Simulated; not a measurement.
The system is HfS2, space group P-3m1.

Symmetry: P-3m1, No. 164, trigonal system. Conventional cell: a = 3.593 Å, b = 3.593 Å, c = 5.946 Å, α = 90.00°, β = 90.00°, γ = 120.00°. Hf has 6 S at 2.53 Å nearest. S has 3 Hf at 2.53 Å nearest. Farther neighbours and most contacts between anions are not listed.

```
Hf S
1.0
     3.59310    0.00000    0.00000
    -1.79655    3.11172    0.00000
     0.00000    0.00000    5.94632
Hf S
1 2
Direct
  0.00000 0.00000 0.00000
  0.66667 0.33333 0.75629
  0.33333 0.66667 0.24371
```

Method: DFT PBEsol, scalar-relativistic, plane waves, PAW; PAW set soft_1. Settings: cutoff 420 eV, 9×9×6 k-mesh, fixed occupations, search for lower states off, 3×3×2 q-mesh, PAW set soft 1.

**Question.** What does the calculation give for the ε∞?

With one main axis (trigonal system), two principal values must be equal and the third, along that axis, is free. The principal values of the ε∞ are 5.33, 10.86 and 10.86.

ε∞:

```
10.86  0.00  0.00
 0.00 10.86  0.00
 0.00  0.00  5.33
```

Wall times in the study that this comes from, which may hold more runs than are used here (PBEsol, HfS2, 3 atoms, cutoff 420 eV), all on 1 × NVIDIA GB200 (shared by up to 2 runs) with 18 threads of Arm Neoverse V2, shared host:

| run | k-mesh | q-mesh | runs | wall time |
| --- | --- | --- | --- | --- |
| SCF | 6×6×4 | – | 1 | 0.83 s |
| cell relaxation | 9×9×6 | – | 7 | 2.7 to 12 s each |
| DFPT phonons | 9×9×6 | 3×3×2 | 6 | 15 to 17 s each |

[Logs are printed without paths, hosts, clocks, repeated set-up lines and the standing remarks that a program may print on its own settings, such as how far it seeks lower states.]

[Hosts, paths, dates, database ids (printed as entryN), source tags and the programs' standing remarks are cut or masked in the printed files.]

[A step with changed settings may run another functional than the one named; its input shows which.]
